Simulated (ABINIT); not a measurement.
# Beyond one shot: Ag3SI (R3)

Aim: iterate the self-energy on Ag3SI (R3) and follow the gap from cycle to cycle.

Method: LDA and many-body steps on it, plane waves, in ABINIT 10.8.3.

Report form: the programs' logs are mostly left out.

**1. The starting structure**

It takes space group R3 (No. 146, trigonal). Conventional cell: a = 6.883 Å, b = 6.883 Å, c = 8.430 Å, α = 90.00°, β = 90.00°, γ = 120.00°. Nearest to Ag lie 2 S at 2.52 to 2.54 Å and 4 Ag at 3.01 to 3.11 Å and 2 I at 3.02 to 3.16 Å. S has 6 Ag at 2.52 to 2.54 Å nearest. I has 6 Ag at 3.02 to 3.16 Å nearest. Farther neighbours and most contacts between anions are not listed.

As a file:

```cif
data_structure
_symmetry_space_group_name_H-M 'R3:H'
_symmetry_Int_Tables_number 146
_cell_length_a 6.8834
_cell_length_b 6.8834
_cell_length_c 8.4304
_cell_angle_alpha 90.000
_cell_angle_beta 90.000
_cell_angle_gamma 120.000
_cell_volume 345.92
loop_
_atom_site_label
_atom_site_type_symbol
_atom_site_symmetry_multiplicity
_atom_site_Wyckoff_symbol
_atom_site_fract_x
_atom_site_fract_y
_atom_site_fract_z
_atom_site_occupancy
Ag1 Ag 9 b 0.05100 0.46150 0.47900 1
S1 S 3 a 0.00000 0.00000 0.03190 1
I1 I 3 a 0.00000 0.00000 0.50000 1
```

The cell and positions come from the Crystallography Open Database and are kept as given unless a step says otherwise. Spin-orbit coupling is left out unless a step names it.

**2. Empty states on the mesh, 2×2×2 mesh, 191 bands**

This step: ABINIT 10.8.3; DFT, LDA, plane waves, norm-conserving pseudopotentials.

The sums over transitions need many empty states on a uniform mesh; this step solves for them.

File run.abi:

```
acell 3*1.0 Angstrom
rprim 
  3.441686693909 1.987058739195 2.810125418200
  -3.441686693909 1.987058739195 2.810125418200
  0.000000000000 -3.974117478390 2.810125418200
ntypat 3
znucl 47 16 53
natom 5
typat 1 1 1 2 3
xred 
  0.530000000000 0.889500000000 0.017500000000
  0.017500000000 0.530000000000 0.889500000000
  0.889500000000 0.017500000000 0.530000000000
  0.031900000000 0.031900000000 0.031900000000
  0.500000000000 0.500000000000 0.500000000000
pp_dirpath "pseudos"
pseudos "Ag.upf, S.upf, I.upf"
ecut 39
ngkpt 2 2 2
nshiftk 1
shiftk 0 0 0
kptopt 1
chksymbreak 0
iscf -2
irdden 1
istwfk *1
nband 191
nbdbuf 16
tolwfr 1e-09
nstep 60
prtvol 0
indata_prefix "in"
outdata_prefix "out"
tmpdata_prefix "tmp"
```

Command:

```bash
$ OMP_NUM_THREADS=1 mpirun -n 4 abinit run.abi > log
```

Wall time 78 s (4 MPI ranks of Arm Neoverse V1, shared host); peak memory 0.49 GiB.

Numbers from this step:

```yaml
gap: 0.5200 eV
k_of_the_valence_top: 0.5, 0.5, 0
k_of_the_conduction_bottom: 0, 0, 0
least_direct_gap: 0.9086 eV
k_points_computed: 4
lowest_point_of_the_top_converged_band_above_the_valence_top: 58.7869 eV
```

On this mesh the gap is 0.520 eV.

The density comes from a self-consistent run that is not shown.

**3. Screening, 2×2×2 mesh, 175 bands, screening to 130.6 eV**

The RPA dielectric matrix is built and inverted for each q.

This step: RPA screening on LDA, plane waves, norm-conserving pseudopotentials.

Changes to run.abi since step 2:

```diff
@@ -23,10 +23,11 @@
 chksymbreak 0
-iscf -2
-irdden 1
 istwfk *1
-nband 191
-nbdbuf 16
-tolwfr 1e-09
-nstep 60
-prtvol 0
+occopt 1
+irdwfk 1
+optdriver 3
+nband 175
+ecuteps 4.8
+inclvkb 2
+awtr 1
+symchi 1
 indata_prefix "in"
```

Run time: 60 s. Hardware: 4 MPI ranks; peak memory 1.4 GiB.

Numbers from this step:

```yaml
eps_infinity_with_local_fields_on_this_mesh_along_the_program_s_q_direction: 27.33
the_same_without_local_fields: 29.58
plasma_frequency: 28.93 eV
plane_waves_in_the_screening_matrix: 389
```

Local fields lower ε∞ by 8 %. On a Γ-centred mesh this coarse the value itself is usually too large, while a short band sum pulls it down.

**4. G0W0**

The self-energy is evaluated for the states that the input lists, and the levels follow from it, in one-shot runs by the linearised quasiparticle equation.

This step: G0W0 on LDA, plane waves, norm-conserving pseudopotentials.

Changes to run.abi since step 3:

```diff
@@ -26,8 +26,17 @@
 irdwfk 1
-optdriver 3
+optdriver 4
 nband 175
+gwcalctyp 0
+ecutsigx 39
+symsigma 1
+nkptgw 2
+kptgw 
+  0.5000000000 0.5000000000 0.0000000000
+  0.0000000000 0.0000000000 0.0000000000
+bdgw 
+  34 37
+  34 38
 ecuteps 4.8
-inclvkb 2
-awtr 1
-symchi 1
+irdscr 1
+ppmodel 1
 indata_prefix "in"
```

Run time: 21 s. Hardware: 4 MPI ranks; peak memory 1.1 GiB; 84 s of CPU time.

Numbers from this step:

```yaml
g0w0_gap_on_the_points_computed: 1.166 eV
starting_gap_on_the_mesh: 0.5200 eV
k_of_the_valence_top: 0.5, 0.5, 0
k_of_the_conduction_bottom: 0, 0, 0
z_at_the_valence_top: 0.789
z_at_the_conduction_bottom: 0.796
least_direct_g0w0_gap_on_the_computed_points: 1.607 eV
```

The gap on the mesh goes from 0.52 eV to 1.17 eV, a correction of +0.65 eV.

**5. evGW0, cycle 1**

This step: evGW0 on LDA, plane waves, norm-conserving pseudopotentials.

Changes to run.abi since step 4:

```diff
@@ -28,12 +28,16 @@
 nband 175
-gwcalctyp 0
+gwcalctyp 10
 ecutsigx 39
 symsigma 1
-nkptgw 2
+nkptgw 4
 kptgw 
+  0.0000000000 0.0000000000 0.0000000000
+  0.5000000000 0.0000000000 0.0000000000
   0.5000000000 0.5000000000 0.0000000000
-  0.0000000000 0.0000000000 0.0000000000
+  0.5000000000 0.5000000000 0.5000000000
 bdgw 
-  34 37
-  34 38
+  15 47
+  15 47
+  15 47
+  15 47
 ecuteps 4.8
```

The job ended after 4.5 min (4 MPI ranks; peak memory 2.4 GiB; 18 min of CPU time).

Numbers from this step:

- quasiparticle gap on the mesh: 1.333 eV
- gap of the density functional on the mesh: 0.5200 eV
- k of the valence top: 0.5, 0.5, 0
- k of the conduction bottom: 0, 0, 0
- Z at the valence top: 0.789
- Z at the conduction bottom: 0.796
- least direct quasiparticle gap on the computed points: 1.789 eV

Against G0W0 in ABINIT (2×2×2 mesh, 175 bands, screening to 130.6 eV, Godby-Needs plasmon pole), the gap moves by +0.167 eV. This first cycle still uses the starting levels; it takes the full correction, at all points of the mesh, and its linearised value is 1.166 eV.

**6. evGW0, cycle 2**

The corrected levels of the last cycle go back in.

Changes to run.abi since step 5:

```diff
@@ -45,2 +45,3 @@
 ppmodel 1
+irdqps 1
 indata_prefix "in"
```

It took 4.5 min on 4 MPI ranks; peak memory 2.4 GiB; 18 min of CPU time.

This step gave:

```yaml
quasiparticle_gap_on_the_mesh: 1.238 eV
gap_of_the_density_functional_on_the_mesh: 0.5200 eV
k_of_the_valence_top: 0.5, 0.5, 0
k_of_the_conduction_bottom: 0, 0, 0
least_direct_quasiparticle_gap_on_the_computed_points: 1.688 eV
```

Against the cycle before, the gap moves by −0.095 eV.

**7. evGW0, cycle 3**

run.abi is that of step 6.

The job ended after 4.5 min (4 MPI ranks; peak memory 2.4 GiB; 18 min of CPU time).

This step gave:

| Property | Result |
| --- | --- |
| quasiparticle gap on the mesh | 1.25 eV |
| gap of the density functional on the mesh | 0.5200 eV |
| k of the valence top | 0.5, 0.5, 0 |
| k of the conduction bottom | 0, 0, 0 |
| least direct quasiparticle gap on the computed points | 1.701 eV |

Against the cycle before, the gap moves by +0.012 eV.

**8. evGW0, cycle 4**

run.abi is that of step 7.

Wall time 4.5 min (4 MPI ranks); peak memory 2.4 GiB; 18 min of CPU time.

Numbers from this step:

```yaml
quasiparticle_gap_on_the_mesh: 1.249 eV
gap_of_the_density_functional_on_the_mesh: 0.5200 eV
k_of_the_valence_top: 0.5, 0.5, 0
k_of_the_conduction_bottom: 0, 0, 0
least_direct_quasiparticle_gap_on_the_computed_points: 1.699 eV
```

Against the cycle before, the gap moves by −0.001 eV.

**9. Screening, 2×2×2 mesh, 175 bands, screening to 130.6 eV**

This step: RPA screening on LDA, plane waves, norm-conserving pseudopotentials.

Changes to run.abi since step 8:

```diff
@@ -26,22 +26,13 @@
 irdwfk 1
-optdriver 4
+optdriver 3
 nband 175
+ecuteps 4.8
+inclvkb 2
+awtr 1
+symchi 1
 gwcalctyp 10
-ecutsigx 39
-symsigma 1
-nkptgw 4
-kptgw 
-  0.0000000000 0.0000000000 0.0000000000
-  0.5000000000 0.0000000000 0.0000000000
-  0.5000000000 0.5000000000 0.0000000000
-  0.5000000000 0.5000000000 0.5000000000
-bdgw 
-  15 47
-  15 47
-  15 47
-  15 47
-ecuteps 4.8
-irdscr 1
-ppmodel 1
-irdqps 1
+mbpt_sciss 0.850 eV
+nqptdm 1
+qptdm 
+  0 0 0
 indata_prefix "in"
```

Run time: 39 s. Hardware: 4 MPI ranks; peak memory 1.4 GiB.

Numbers from this step:

```yaml
eps_infinity_with_local_fields_on_this_mesh_along_the_program_s_q_direction: 18.51
the_same_without_local_fields: 19.72
plasma_frequency: 28.93 eV
plane_waves_in_the_screening_matrix: 389
```

This screening uses the functional's bands under a rigid shift, the mean opening of the cycle before.

**10. Screening, 2×2×2 mesh, 175 bands, screening to 130.6 eV**

This step: RPA screening on LDA from quasiparticle energies, plane waves, norm-conserving pseudopotentials.

Changes to run.abi since step 9:

```diff
@@ -32,7 +32,9 @@
 symchi 1
+irdqps 1
 gwcalctyp 10
-mbpt_sciss 0.850 eV
-nqptdm 1
+nqptdm 3
 qptdm 
-  0 0 0
+  0.5000000000 0.0000000000 0.0000000000
+  0.5000000000 0.5000000000 0.0000000000
+  0.5000000000 0.5000000000 0.5000000000
 indata_prefix "in"
```

File mrgscr.stdin:

```
2
merged
q0_SCR
out_SCR
1
```

Command:

```bash
$ OMP_NUM_THREADS=1 mpirun -n 4 abinit run.abi > log; mrgscr < mrgscr.stdin
```

The job ended after 24 s (4 MPI ranks; peak memory 1.2 GiB; 97 s of CPU time).

Numbers from this step:

* plasma frequency: 28.93 eV
* plane waves in the screening matrix: 389

This screening reads the quasiparticle levels of the cycle before.

**11. evGW, cycle 1**

This step: evGW on LDA, plane waves, norm-conserving pseudopotentials.

Changes to run.abi since step 10:

```diff
@@ -26,12 +26,10 @@
 irdwfk 1
-optdriver 3
+optdriver 4
 nband 175
-ecuteps 4.8
-inclvkb 2
-awtr 1
-symchi 1
-irdqps 1
 gwcalctyp 10
-nqptdm 3
-qptdm 
+ecutsigx 39
+symsigma 1
+nkptgw 4
+kptgw 
+  0.0000000000 0.0000000000 0.0000000000
   0.5000000000 0.0000000000 0.0000000000
@@ -39,2 +37,11 @@
   0.5000000000 0.5000000000 0.5000000000
+bdgw 
+  15 47
+  15 47
+  15 47
+  15 47
+ecuteps 4.8
+irdscr 1
+ppmodel 1
+irdqps 1
 indata_prefix "in"
```

Command:

```bash
$ OMP_NUM_THREADS=1 mpirun -n 4 abinit run.abi > log
```

Wall time 4.5 min (4 MPI ranks); peak memory 2.4 GiB.

This step gave:

```
quasiparticle gap on the mesh                         : 1.367 eV
gap of the density functional on the mesh             : 0.5200 eV
k of the valence top                                  : 0.5, 0.5, 0
k of the conduction bottom                            : 0, 0, 0
least direct quasiparticle gap on the computed points : 1.831 eV
```

Against G0W0 in ABINIT (2×2×2 mesh, 175 bands, screening to 130.6 eV, Godby-Needs plasmon pole), the gap moves by +0.201 eV.

**12. Screening, 2×2×2 mesh, 175 bands, screening to 130.6 eV**

This step: RPA screening on LDA, plane waves, norm-conserving pseudopotentials.

Changes to run.abi since step 11:

```diff
@@ -26,22 +26,13 @@
 irdwfk 1
-optdriver 4
+optdriver 3
 nband 175
+ecuteps 4.8
+inclvkb 2
+awtr 1
+symchi 1
 gwcalctyp 10
-ecutsigx 39
-symsigma 1
-nkptgw 4
-kptgw 
-  0.0000000000 0.0000000000 0.0000000000
-  0.5000000000 0.0000000000 0.0000000000
-  0.5000000000 0.5000000000 0.0000000000
-  0.5000000000 0.5000000000 0.5000000000
-bdgw 
-  15 47
-  15 47
-  15 47
-  15 47
-ecuteps 4.8
-irdscr 1
-ppmodel 1
-irdqps 1
+mbpt_sciss 1.011 eV
+nqptdm 1
+qptdm 
+  0 0 0
 indata_prefix "in"
```

Wall time 39 s (4 MPI ranks); peak memory 1.4 GiB.

Numbers from this step:

```yaml
eps_infinity_with_local_fields_on_this_mesh_along_the_program_s_q_direction: 17.55
the_same_without_local_fields: 18.67
plasma_frequency: 28.93 eV
plane_waves_in_the_screening_matrix: 389
```

This screening uses the functional's bands under a rigid shift, the mean opening of the cycle before.

**13. Screening, 2×2×2 mesh, 175 bands, screening to 130.6 eV**

This step: RPA screening on LDA from quasiparticle energies, plane waves, norm-conserving pseudopotentials.

Changes to run.abi since step 12:

```diff
@@ -32,7 +32,9 @@
 symchi 1
+irdqps 1
 gwcalctyp 10
-mbpt_sciss 1.011 eV
-nqptdm 1
+nqptdm 3
 qptdm 
-  0 0 0
+  0.5000000000 0.0000000000 0.0000000000
+  0.5000000000 0.5000000000 0.0000000000
+  0.5000000000 0.5000000000 0.5000000000
 indata_prefix "in"
```

mrgscr.stdin is that of step 10.

Command:

```bash
$ OMP_NUM_THREADS=1 mpirun -n 4 abinit run.abi > log; mrgscr < mrgscr.stdin
```

It took 24 s on 4 MPI ranks; peak memory 1.2 GiB; 97 s of CPU time.

Numbers from this step:

```yaml
plasma_frequency: 28.93 eV
plane_waves_in_the_screening_matrix: 389
```

This screening reads the quasiparticle levels of the cycle before.

**14. evGW, cycle 2**

This step: evGW on LDA, plane waves, norm-conserving pseudopotentials.

Changes to run.abi since step 13:

```diff
@@ -26,12 +26,10 @@
 irdwfk 1
-optdriver 3
+optdriver 4
 nband 175
-ecuteps 4.8
-inclvkb 2
-awtr 1
-symchi 1
-irdqps 1
 gwcalctyp 10
-nqptdm 3
-qptdm 
+ecutsigx 39
+symsigma 1
+nkptgw 4
+kptgw 
+  0.0000000000 0.0000000000 0.0000000000
   0.5000000000 0.0000000000 0.0000000000
@@ -39,2 +37,11 @@
   0.5000000000 0.5000000000 0.5000000000
+bdgw 
+  15 47
+  15 47
+  15 47
+  15 47
+ecuteps 4.8
+irdscr 1
+ppmodel 1
+irdqps 1
 indata_prefix "in"
```

Command:

```bash
$ OMP_NUM_THREADS=1 mpirun -n 4 abinit run.abi > log
```

The job ended after 4.6 min (4 MPI ranks; peak memory 2.4 GiB).

This step gave:

* quasiparticle gap on the mesh: 1.379 eV
* gap of the density functional on the mesh: 0.5200 eV
* k of the valence top: 0.5, 0.5, 0
* k of the conduction bottom: 0, 0, 0
* least direct quasiparticle gap on the computed points: 1.845 eV

Against the cycle before, the gap moves by +0.012 eV.

**15. Screening, 2×2×2 mesh, 175 bands, screening to 130.6 eV**

This step: RPA screening on LDA, plane waves, norm-conserving pseudopotentials.

Changes to run.abi since step 14:

```diff
@@ -26,22 +26,13 @@
 irdwfk 1
-optdriver 4
+optdriver 3
 nband 175
+ecuteps 4.8
+inclvkb 2
+awtr 1
+symchi 1
 gwcalctyp 10
-ecutsigx 39
-symsigma 1
-nkptgw 4
-kptgw 
-  0.0000000000 0.0000000000 0.0000000000
-  0.5000000000 0.0000000000 0.0000000000
-  0.5000000000 0.5000000000 0.0000000000
-  0.5000000000 0.5000000000 0.5000000000
-bdgw 
-  15 47
-  15 47
-  15 47
-  15 47
-ecuteps 4.8
-irdscr 1
-ppmodel 1
-irdqps 1
+mbpt_sciss 1.031 eV
+nqptdm 1
+qptdm 
+  0 0 0
 indata_prefix "in"
```

Wall time 39 s (4 MPI ranks); peak memory 1.4 GiB.

Numbers from this step:

```yaml
eps_infinity_with_local_fields_on_this_mesh_along_the_program_s_q_direction: 17.44
the_same_without_local_fields: 18.55
plasma_frequency: 28.93 eV
plane_waves_in_the_screening_matrix: 389
```

This screening uses the functional's bands under a rigid shift, the mean opening of the cycle before.

**16. Screening, 2×2×2 mesh, 175 bands, screening to 130.6 eV**

This step: RPA screening on LDA from quasiparticle energies, plane waves, norm-conserving pseudopotentials.

Changes to run.abi since step 15:

```diff
@@ -32,7 +32,9 @@
 symchi 1
+irdqps 1
 gwcalctyp 10
-mbpt_sciss 1.031 eV
-nqptdm 1
+nqptdm 3
 qptdm 
-  0 0 0
+  0.5000000000 0.0000000000 0.0000000000
+  0.5000000000 0.5000000000 0.0000000000
+  0.5000000000 0.5000000000 0.5000000000
 indata_prefix "in"
```

mrgscr.stdin is that of step 13.

Command:

```bash
$ OMP_NUM_THREADS=1 mpirun -n 4 abinit run.abi > log; mrgscr < mrgscr.stdin
```

It took 25 s on 4 MPI ranks; peak memory 1.2 GiB.

This step gave:

```yaml
plasma_frequency: 28.93 eV
plane_waves_in_the_screening_matrix: 389
```

This screening reads the quasiparticle levels of the cycle before.

**17. evGW, cycle 3**

This step: evGW on LDA, plane waves, norm-conserving pseudopotentials.

Changes to run.abi since step 16:

```diff
@@ -26,12 +26,10 @@
 irdwfk 1
-optdriver 3
+optdriver 4
 nband 175
-ecuteps 4.8
-inclvkb 2
-awtr 1
-symchi 1
-irdqps 1
 gwcalctyp 10
-nqptdm 3
-qptdm 
+ecutsigx 39
+symsigma 1
+nkptgw 4
+kptgw 
+  0.0000000000 0.0000000000 0.0000000000
   0.5000000000 0.0000000000 0.0000000000
@@ -39,2 +37,11 @@
   0.5000000000 0.5000000000 0.5000000000
+bdgw 
+  15 47
+  15 47
+  15 47
+  15 47
+ecuteps 4.8
+irdscr 1
+ppmodel 1
+irdqps 1
 indata_prefix "in"
```

Command:

```bash
$ OMP_NUM_THREADS=1 mpirun -n 4 abinit run.abi > log
```

It took 4.5 min on 4 MPI ranks; peak memory 2.4 GiB; 18 min of CPU time.

Numbers from this step:

| Item | Value |
| --- | --- |
| quasiparticle gap on the mesh | 1.382 eV |
| gap of the density functional on the mesh | 0.5200 eV |
| k of the valence top | 0.5, 0.5, 0 |
| k of the conduction bottom | 0, 0, 0 |
| least direct quasiparticle gap on the computed points | 1.848 eV |

Against the cycle before, the gap moves by +0.003 eV.

**18. The runs together**

Times are wall times on 4 MPI ranks of Arm Neoverse V1, shared host, good to a factor of about two. A run's time includes the screening step that it read.

| run | mesh | bands | screening cutoff (eV) | DFT gap (eV) | gap on the mesh (eV) | direct (eV) | ε∞ used | time |
| --- | --- | --- | --- | --- | --- | --- | --- | --- |
| G0W0 | 2×2×2 | 175 | 130.6 | 0.520 | 1.166 | 1.607 | 27.33 | 81 s |
| evGW0, cycle 1 | 2×2×2 | 175 | 130.6 | 0.520 | 1.333 | 1.789 | 27.33 | 5.5 min |
| evGW0, cycle 2 | 2×2×2 | 175 | 130.6 | 0.520 | 1.238 | 1.688 | 27.33 | 5.5 min |
| evGW0, cycle 3 | 2×2×2 | 175 | 130.6 | 0.520 | 1.250 | 1.701 | 27.33 | 5.5 min |
| evGW0, cycle 4 | 2×2×2 | 175 | 130.6 | 0.520 | 1.249 | 1.699 | 27.33 | 5.5 min |
| evGW, cycle 1 | 2×2×2 | 175 | 130.6 | 0.520 | 1.367 | 1.831 | 18.51 | 5.6 min |
| evGW, cycle 2 | 2×2×2 | 175 | 130.6 | 0.520 | 1.379 | 1.845 | 17.55 | 5.6 min |
| evGW, cycle 3 | 2×2×2 | 175 | 130.6 | 0.520 | 1.382 | 1.848 | 17.44 | 5.6 min |

**19. Results**

```yaml
g0w0: 1.166 eV
evgw0_cycle_1: 1.333 eV
evgw0_cycle_2: 1.238 eV
evgw0_cycle_3: 1.250 eV
evgw0_cycle_4: 1.249 eV
evgw_cycle_1: 1.367 eV
evgw_cycle_2: 1.379 eV
evgw_cycle_3: 1.382 eV
known_limits: not at the basis limit; mesh may overstate the screening; d shell near the gap, gap tends to lie low; no spin-orbit coupling; coarse k mesh
```

Only the bands that the input lists are updated; the others, empty or deep, keep the functional's energies or take a rigid shift. The evGW loop starts from the last levels of evGW0, so its cycles and time come on top of those. evGW0 ends at 1.25 eV, +0.08 eV from G0W0, after 4 cycles that took 18 min beside the first screening; the last moved the gap by 0.001 eV. evGW ends at 1.38 eV, +0.22 eV from G0W0, after 3 cycles that took 17 min beside the first screening; the last moved the gap by 0.003 eV. The first cycle of evGW0 takes the full correction, without the factor Z, so it overshoots the one-shot value. Bands and cutoff are finite, so the gap is not at the basis limit. The miss can reach some tenths of an eV and take either sign; the mesh is an error of its own. The 2×2×2 mesh is coarse for this cell, which bears on the long-range parts of exchange and screening. For the LDA start: The RPA ε∞ on this mesh reaches over 25; with a narrow direct gap a coarse mesh can overstate it, and the correction is then too small. In the updated screening the q = 0 part is built from Kohn-Sham bands under a rigid shift, the other q from the quasiparticle levels. A d shell, filled or nearly so, lies near the gap. One-shot GW converges very slowly in bands there, not always from below, and on a semilocal start the gap tends to come out low; starts rich in exact exchange can overshoot instead. The many-body steps are scalar-relativistic: spin-orbit coupling is not in them.

[Paths, hosts, dates, memory and timing lines, banners, echoed tables and standing remarks are left out of the program output.]

[Logs are printed without paths, hosts, clocks, repeated set-up lines and the standing remarks that a program may print on its own settings, such as how far it seeks lower states.]

[Runs of the session that timed out or met a known fault of the program may be left out.]

[Hosts, paths, dates, database ids (printed as entryN), source tags and the programs' standing remarks are cut or masked in the printed files.]

[G0W0 gaps are taken among the corrected bands and points alone; a level outside them can change the order at an edge.]

[Where the unnamed code stands beside ABINIT at settings called matched, ABINIT's density can come from a denser mesh and the files from another edition; pairs whose starting gaps differed by over 0.03 eV were left out, so agreement reads better than it is.]
